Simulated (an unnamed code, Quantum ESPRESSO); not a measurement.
# Quantum ESPRESSO and the unnamed code on the carriers of CdSe

Aim: do two plane-wave programs agree on the gap, masses and deformation potentials of CdSe?

Method: DFT LDA, scalar-relativistic, plane waves, GBRV ultrasoft pseudopotentials, in the first sound run; inputs show where later runs differ, in Quantum ESPRESSO 7.5 and the unnamed code.

### Step 1. The structure

The structure is cubic, space group F-43m (No. 216). The conventional cell has a = 6.015 Å, b = 6.015 Å, c = 6.015 Å, α = 90.00°, β = 90.00°, γ = 90.00°. Cd has 4 Se at 2.60 Å nearest. Se has 4 Cd at 2.60 Å nearest. Farther neighbours and most contacts between anions are not listed.

### Step 2. Ground state, Quantum ESPRESSO

The self-consistent density of the unstrained cell, on which its band runs build.

Contents of scf.in:

```
&CONTROL
  calculation = 'scf'
  prefix      = 'x'
  outdir      = './tmp'
  pseudo_dir  = './pseudo'
  tprnfor     = .true.
  tstress     = .true.
/
&SYSTEM
  ibrav       = 0
  nat         = 2
  ntyp        = 2
  ecutwfc     = 40.0
  ecutrho     = 240.0
  occupations = 'smearing'
  smearing    = 'gaussian'
  degauss     = 0.002
/
&ELECTRONS
  conv_thr         = 1.0d-12
  mixing_beta      = 0.7
  electron_maxstep = 100
/
ATOMIC_SPECIES
 Cd    112.4140  Cd.upf
 Se     78.9710  Se.upf
CELL_PARAMETERS angstrom
     0.000000000    3.007511480    3.007511480
     3.007511480    0.000000000    3.007511480
     3.007511480    3.007511480    0.000000000
ATOMIC_POSITIONS crystal
 Cd     0.000000000   0.000000000   0.000000000
 Se     0.750000000   0.750000000   0.750000000
K_POINTS automatic
 10 10 10 0 0 0
```

The run is started by

```bash
> OMP_NUM_THREADS=1 mpirun -n 4 pw.x -nk 4 -in scf.in > scf.out
```

Log:

```text
Program PWSCF v.7.5

     This program is part of the open-source Quantum ESPRESSO suite
     for quantum simulation of materials; please cite
         "P. Giannozzi et al., J. Phys.:Condens. Matter 21 395502 (2009);
         "P. Giannozzi et al., J. Phys.:Condens. Matter 29 465901 (2017);
         "P. Giannozzi et al., J. Chem. Phys. 152 154105 (2020);
     in publications or presentations arising from this work. More details at

     Message from routine setup:
     using ibrav=0 with symmetry is DISCOURAGED, use correct ibrav instead

     G-vector sticks info
     --------------------
     sticks:   dense  smooth     PW     G-vecs:    dense   smooth      PW
     Sum        1069     721    211                23049    12507    2109

     Using Slab Decomposition

     bravais-lattice index     =            0
     lattice parameter (alat)  =       8.0375  a.u.
     unit-cell volume          =     367.1542 (a.u.)^3
     number of atoms/cell      =            2
     number of atomic types    =            2
     number of electrons       =        18.00
     number of Kohn-Sham states=           13
     kinetic-energy cutoff     =      40.0000  Ry
     charge density cutoff     =     240.0000  Ry
     scf convergence threshold =      1.0E-12
     mixing beta               =       0.7000
     number of iterations used =            8  plain     mixing
     Exchange-correlation= SLA  PZ   NOGX NOGC
                           (   1   1   0   0   0   0   0)

     celldm(1)=   8.037503  celldm(2)=   0.000000  celldm(3)=   0.000000
     celldm(4)=   0.000000  celldm(5)=   0.000000  celldm(6)=   0.000000

     crystal axes: (cart. coord. in units of alat)
               a(1) = (   0.000000   0.707107   0.707107 )
               a(2) = (   0.707107   0.000000   0.707107 )
               a(3) = (   0.707107   0.707107   0.000000 )

     reciprocal axes: (cart. coord. in units 2 pi/alat)
               b(1) = ( -0.707107  0.707107  0.707107 )
               b(2) = (  0.707107 -0.707107  0.707107 )
               b(3) = (  0.707107  0.707107 -0.707107 )

     PseudoPot. # 1 for Cd read from file:
     ./pseudo/Cd.upf
     Pseudo is Ultrasoft + core correction, Zval = 12.0
     Using radial grid of  889 points,  6 beta functions with:
                l(1) =   0
                l(2) =   0
                l(3) =   1
                l(4) =   1
                l(5) =   2
                l(6) =   2
     Q(r) pseudized with  6 coefficients,  rinner =    1.000   1.000   1.000
                                                       1.000   1.000

     PseudoPot. # 2 for Se read from file:
     ./pseudo/Se.upf
     Pseudo is Ultrasoft + core correction, Zval =  6.0
     Using radial grid of  877 points,  6 beta functions with:
                l(1) =   0
                l(2) =   0
                l(3) =   1
                l(4) =   1
                l(5) =   2
                l(6) =   2
     Q(r) pseudized with  8 coefficients,  rinner =    1.300   1.300   1.300
                                                       1.300   1.300

     atomic species   valence    mass     pseudopotential
     Cd               12.00   112.41400     Cd( 1.00)
     Se                6.00    78.97100     Se( 1.00)

     24 Sym. Ops. (no inversion) found

   Cartesian axes

     site n.     atom                  positions (alat units)
         1        Cd     tau(   1) = (   0.0000000   0.0000000   0.0000000  )
         2        Se     tau(   2) = (   1.0606602   1.0606602   1.0606602  )

     number of k points=    47  Gaussian smearing, width (Ry)=  0.0020
                       cart. coord. in units 2pi/alat
        k(    1) = (   0.0000000   0.0000000   0.0000000), wk =   0.0020000
        k(    2) = (   0.0707107   0.0707107  -0.0707107), wk =   0.0160000
        k(    3) = (   0.1414214   0.1414214  -0.1414214), wk =   0.0160000
        k(    4) = (   0.2121320   0.2121320  -0.2121320), wk =   0.0160000
        k(    5) = (   0.2828427   0.2828427  -0.2828427), wk =   0.0160000
        k(    6) = (  -0.3535534  -0.3535534   0.3535534), wk =   0.0080000
        k(    7) = (   0.1414214  -0.0000000   0.0000000), wk =   0.0120000
        k(    8) = (   0.2121320   0.0707107  -0.0707107), wk =   0.0480000
        k(    9) = (   0.2828427   0.1414214  -0.1414214), wk =   0.0480000
        k(   10) = (   0.3535534   0.2121320  -0.2121320), wk =   0.0480000
        k(   11) = (  -0.2828427  -0.4242641   0.4242641), wk =   0.0480000
        k(   12) = (  -0.2121320  -0.3535534   0.3535534), wk =   0.0480000
        k(   13) = (  -0.1414214  -0.2828427   0.2828427), wk =   0.0480000
        k(   14) = (  -0.0707107  -0.2121320   0.2121320), wk =   0.0480000
        k(   15) = (   0.0000000  -0.1414214   0.1414214), wk =   0.0240000
        k(   16) = (   0.2828427  -0.0000000   0.0000000), wk =   0.0120000
[...]
k(   40) = (   0.0000000  -0.2828427   0.4242641), wk =   0.0480000
        k(   41) = (  -0.1414214  -0.5656854   0.7071068), wk =   0.0480000
        k(   42) = (  -0.0707107  -0.4949747   0.6363961), wk =   0.0960000
        k(   43) = (   0.0000000  -0.4242641   0.5656854), wk =   0.0480000
        k(   44) = (  -0.7071068   0.1414214   0.0000000), wk =   0.0240000
        k(   45) = (  -0.1414214  -0.4242641   0.7071068), wk =   0.0480000
        k(   46) = (  -0.0707107  -0.3535534   0.6363961), wk =   0.0480000
        k(   47) = (  -0.7071068   0.2828427   0.0000000), wk =   0.0240000

     Dense  grid:    23049 G-vectors     FFT dimensions: (  40,  40,  40)

     Smooth grid:    12507 G-vectors     FFT dimensions: (  36,  36,  36)

     Check: negative core charge=   -0.000001

     Initial potential from superposition of free atoms

     starting charge      17.4999, renormalised to      18.0000

     negative rho (up, down):  2.197E-02 0.000E+00
     Starting wfcs are   13 randomized atomic wfcs

     per-process dynamical memory:    34.9 Mb

     Self-consistent Calculation

     iteration #  1     ecut=    40.00 Ry     beta= 0.70
     Davidson diagonalization with overlap
     ethr =  1.00E-02,  avg # of iterations =  3.6

     Threshold (ethr) on eigenvalues was too large:
     Diagonalizing with lowered threshold

     Davidson diagonalization with overlap
     ethr =  4.94E-04,  avg # of iterations =  1.7

     negative rho (up, down):  2.112E-02 0.000E+00

     total energy              =    -157.74713972 Ry
     estimated scf accuracy    <       0.08878002 Ry

     iteration #  2     ecut=    40.00 Ry     beta= 0.70
     Davidson diagonalization with overlap
[...]
End of self-consistent calculation

          k = 0.0000 0.0000 0.0000 (  1471 PWs)   bands (ev):

    -7.4741  -2.6135  -2.6135  -2.6135  -2.1940  -2.1940   5.4274   5.4274
     5.4274   5.7921  11.1985  11.1985  11.1985

          k = 0.0707 0.0707-0.0707 (  1543 PWs)   bands (ev):

    -7.4352  -2.6012  -2.6012  -2.5842  -2.1953  -2.1953   4.4027   5.3353
     5.3353   6.6611  11.0267  11.3431  11.3431

          k = 0.1414 0.1414-0.1414 (  1552 PWs)   bands (ev):

    -7.3323  -2.5703  -2.5703  -2.4831  -2.1951  -2.1951   3.1708   5.1109
     5.1109   7.3622  11.0167  11.6396  11.6396

          k = 0.2121 0.2121-0.2121 (  1561 PWs)   bands (ev):

    -7.2028  -2.5372  -2.5372  -2.2896  -2.1879  -2.1879   2.0082   4.8589
     4.8589   7.6193  11.5845  11.8045  11.8045

          k = 0.2828 0.2828-0.2828 (  1586 PWs)   bands (ev):

    -7.0968  -2.5163  -2.5163  -2.1749  -2.1749  -2.0293   1.0930   4.6701
     4.6701   7.6298  11.7861  11.7861  12.3562

          k =-0.3536-0.3536 0.3536 (  1568 PWs)   bands (ev):

    -7.0560  -2.5097  -2.5097  -2.1680  -2.1680  -1.8806   0.7130   4.6009
     4.6009   7.6121  11.7537  11.7537  12.6832

          k = 0.1414-0.0000 0.0000 (  1547 PWs)   bands (ev):

    -7.4223  -2.5896  -2.5896  -2.5893  -2.2035  -2.1881   4.3551   5.1766
     5.1766   6.9391  10.6821  11.5447  11.5447

          k = 0.2121 0.0707-0.0707 (  1545 PWs)   bands (ev):

    -7.3408  -2.5707  -2.5579  -2.5137  -2.2094  -2.1823   3.4507   4.9104
     4.9739   7.6173  10.4381  11.8150  11.9185

          k = 0.2828 0.1414-0.1414 (  1571 PWs)   bands (ev):

    -7.2202  -2.5408  -2.5224  -2.3593  -2.1989  -2.1748   2.3584   4.6519
     4.6954   8.0352  10.7411  11.8593  12.1691

          k = 0.3536 0.2121-0.2121 (  1572 PWs)   bands (ev):

    -7.1065  -2.5157  -2.4987  -2.2226  -2.1664  -2.0739   1.3913   4.4017
     4.4885   8.1197  11.2011  12.1322  12.1536

          k =-0.2828-0.4243 0.4243 (  1556 PWs)   bands (ev):

    -7.0440  -2.5031  -2.4912  -2.1897  -2.1662  -1.8744   0.8222   4.1898
     4.4667   8.1068  11.2657  12.0315  12.7822

          k =-0.2121-0.3536 0.3536 (  1560 PWs)   bands (ev):

    -7.0575  -2.5017  -2.4983  -2.1809  -2.1802  -1.9234   0.9480   4.1191
     4.5919   8.1127  11.3626  11.9482  12.6198

          k =-0.1414-0.2828 0.2828 (  1568 PWs)   bands (ev):

    -7.1416  -2.5202  -2.5123  -2.2243  -2.1987  -2.1306   1.6850   4.2167
     4.8281   8.1065  11.4748  11.8263  11.8923

          k =-0.0707-0.2121 0.2121 (  1565 PWs)   bands (ev):

    -7.2632  -2.5543  -2.5375  -2.4102  -2.2074  -2.1770   2.7037   4.4849
     5.1003   7.8954  10.9212  11.7220  11.8174

          k = 0.0000-0.1414 0.1414 (  1550 PWs)   bands (ev):

    -7.3750  -2.5869  -2.5719  -2.5370  -2.2038  -2.1881   3.7178   4.9096
     5.3030   7.2916  10.7968  11.4473  11.7133

          k = 0.2828-0.0000 0.0000 (  1559 PWs)   bands (ev):

    -7.2856  -2.5228  -2.5228  -2.5111  -2.2180  -2.1716   3.2264   4.6032
     4.6032   8.1557   9.8047  12.4252  12.4252

          k = 0.3536 0.0707-0.0707 (  1568 PWs)   bands (ev):

[...]
k = 0.4243 0.1414-0.1414 (  1573 PWs)   bands (ev):

[...]
k =-0.2121-0.4950 0.4950 (  1571 PWs)   bands (ev):

[...]
k =-0.1414-0.4243 0.4243 (  1560 PWs)   bands (ev):

[...]
k =-0.0707-0.3536 0.3536 (  1562 PWs)   bands (ev):

[...]
k = 0.0000-0.2828 0.2828 (  1558 PWs)   bands (ev):

[...]
k = 0.4243 0.0000-0.0000 (  1572 PWs)   bands (ev):

[...]
k = 0.4950 0.0707-0.0707 (  1571 PWs)   bands (ev):

[...]
k =-0.1414-0.5657 0.5657 (  1570 PWs)   bands (ev):

[...]
k =-0.0707-0.4950 0.4950 (  1565 PWs)   bands (ev):

[...]
k =-0.0000-0.4243 0.4243 (  1564 PWs)   bands (ev):

[...]
k = 0.5657-0.0000 0.0000 (  1584 PWs)   bands (ev):

[...]
k =-0.0707-0.6364 0.6364 (  1580 PWs)   bands (ev):

[...]
k = 0.0000-0.5657 0.5657 (  1596 PWs)   bands (ev):

[...]
k =-0.7071 0.0000 0.0000 (  1588 PWs)   bands (ev):

[...]
k = 0.2828 0.1414 0.0000 (  1562 PWs)   bands (ev):

[...]
k = 0.3536 0.2121-0.0707 (  1569 PWs)   bands (ev):

[...]
k =-0.2828-0.4243 0.5657 (  1570 PWs)   bands (ev):

[...]
k =-0.2121-0.3536 0.4950 (  1566 PWs)   bands (ev):

[...]
k = 0.4243 0.1414-0.0000 (  1567 PWs)   bands (ev):

[...]
k =-0.2121-0.4950 0.6364 (  1572 PWs)   bands (ev):

[...]
k =-0.1414-0.4243 0.5657 (  1565 PWs)   bands (ev):

[...]
k =-0.0707-0.3536 0.4950 (  1567 PWs)   bands (ev):

[...]
k = 0.0000-0.2828 0.4243 (  1568 PWs)   bands (ev):

    -7.0476  -2.4710  -2.4627  -2.2513  -2.1805  -1.9741   1.5611   3.1944
     4.3417   9.3272  10.7242  11.3304  13.1916

          k =-0.1414-0.5657 0.7071 (  1573 PWs)   bands (ev):

    -6.9717  -2.4198  -2.3826  -2.3171  -2.1440  -1.8877   1.3602   3.3322
     3.5431   8.9503   9.4741  12.8945  14.7264

          k =-0.0707-0.4950 0.6364 (  1572 PWs)   bands (ev):

    -6.9376  -2.4259  -2.3774  -2.2789  -2.1584  -1.7412   1.1614   2.9239
     3.4843   9.2306  10.1061  12.7564  13.9695

          k = 0.0000-0.4243 0.5657 (  1569 PWs)   bands (ev):

    -6.9425  -2.4412  -2.3914  -2.2448  -2.1801  -1.7040   1.1497   2.6698
     3.6938   9.4576  10.7752  12.3901  13.5099

          k =-0.7071 0.1414 0.0000 (  1580 PWs)   bands (ev):

    -6.9244  -2.4155  -2.3509  -2.2994  -2.1417  -1.7619   1.1038   3.2453
     3.2595   8.8070   9.4452  13.9456  14.2432

          k =-0.1414-0.4243 0.7071 (  1562 PWs)   bands (ev):

    -6.9586  -2.4273  -2.4157  -2.2552  -2.1736  -1.7685   1.2393   2.9129
     3.5846  10.0150  10.2468  11.5827  14.0206

          k =-0.0707-0.3536 0.6364 (  1578 PWs)   bands (ev):

    -6.9377  -2.4280  -2.4011  -2.2349  -2.1891  -1.6933   1.1524   2.8028
     3.4112  10.1387  10.5671  11.7281  13.3084

          k =-0.7071 0.2828 0.0000 (  1584 PWs)   bands (ev):

    -6.9250  -2.4136  -2.3919  -2.2501  -2.1786  -1.6808   1.1493   3.0215
     3.0447  10.0439  10.2560  12.2819  13.0457

     the Fermi energy is     5.5542 ev

!    total energy              =    -157.78648377 Ry
     estimated scf accuracy    <          1.5E-13 Ry
     smearing contrib. (-TS)   =      -0.00000000 Ry
     internal energy E=F+TS    =    -157.78648377 Ry

     The total energy is F=E-TS. E is the sum of the following terms:
     one-electron contribution =     -39.93343109 Ry
     hartree contribution      =      33.21139264 Ry
     xc contribution           =     -68.30074575 Ry
     ewald contribution        =     -82.76369956 Ry

     convergence has been achieved in  15 iterations

     negative rho (up, down):  2.192E-02 0.000E+00

     Forces acting on atoms (cartesian axes, Ry/au):

     atom    1 type  1   force =     0.00000000    0.00000000   -0.00000000
     atom    2 type  2   force =    -0.00000000   -0.00000000    0.00000000

     Total force =     0.000000     Total SCF correction =     0.000000

     Computing stress (Cartesian axis) and pressure

     negative rho (up, down):  2.192E-02 0.000E+00
          total   stress  (Ry/bohr**3)                   (kbar)     P=       -1.40
  -0.00000951   0.00000000   0.00000000           -1.40        0.00        0.00
   0.00000000  -0.00000951   0.00000000            0.00       -1.40        0.00
   0.00000000   0.00000000  -0.00000951            0.00        0.00       -1.40

     Writing all to output data dir ./tmp/x.save/ :
     XML data file, charge density, pseudopotentials, collected wavefunctions

   JOB DONE.
```

The job ended after 11 s (4 MPI ranks of Arm Neoverse V1, shared host; peak memory 0.08 GiB; 44 s of CPU time).

This step gave:

```
free energy                  : -2146.7945 eV
energy per atom              : -1073.3972 eV
volume per atom              : 27.20 Å³
pressure                     : -0.1400 GPa
gap on the ground-state mesh : 0.3647 eV
```

At this level the gap is 0.36 eV on the k-mesh of the self-consistent run, which can miss the band edges.

(Part 1 of 4 ends here.)

[Launcher and loader lines and one remark on files are left out of these logs.]

[Logs are printed without paths, hosts, clocks, repeated set-up lines and the standing remarks that a program may print on its own settings, such as how far it seeks lower states.]

[Hosts, paths, dates, database ids (printed as entryN), source tags and the programs' standing remarks are cut or masked in the printed files.]
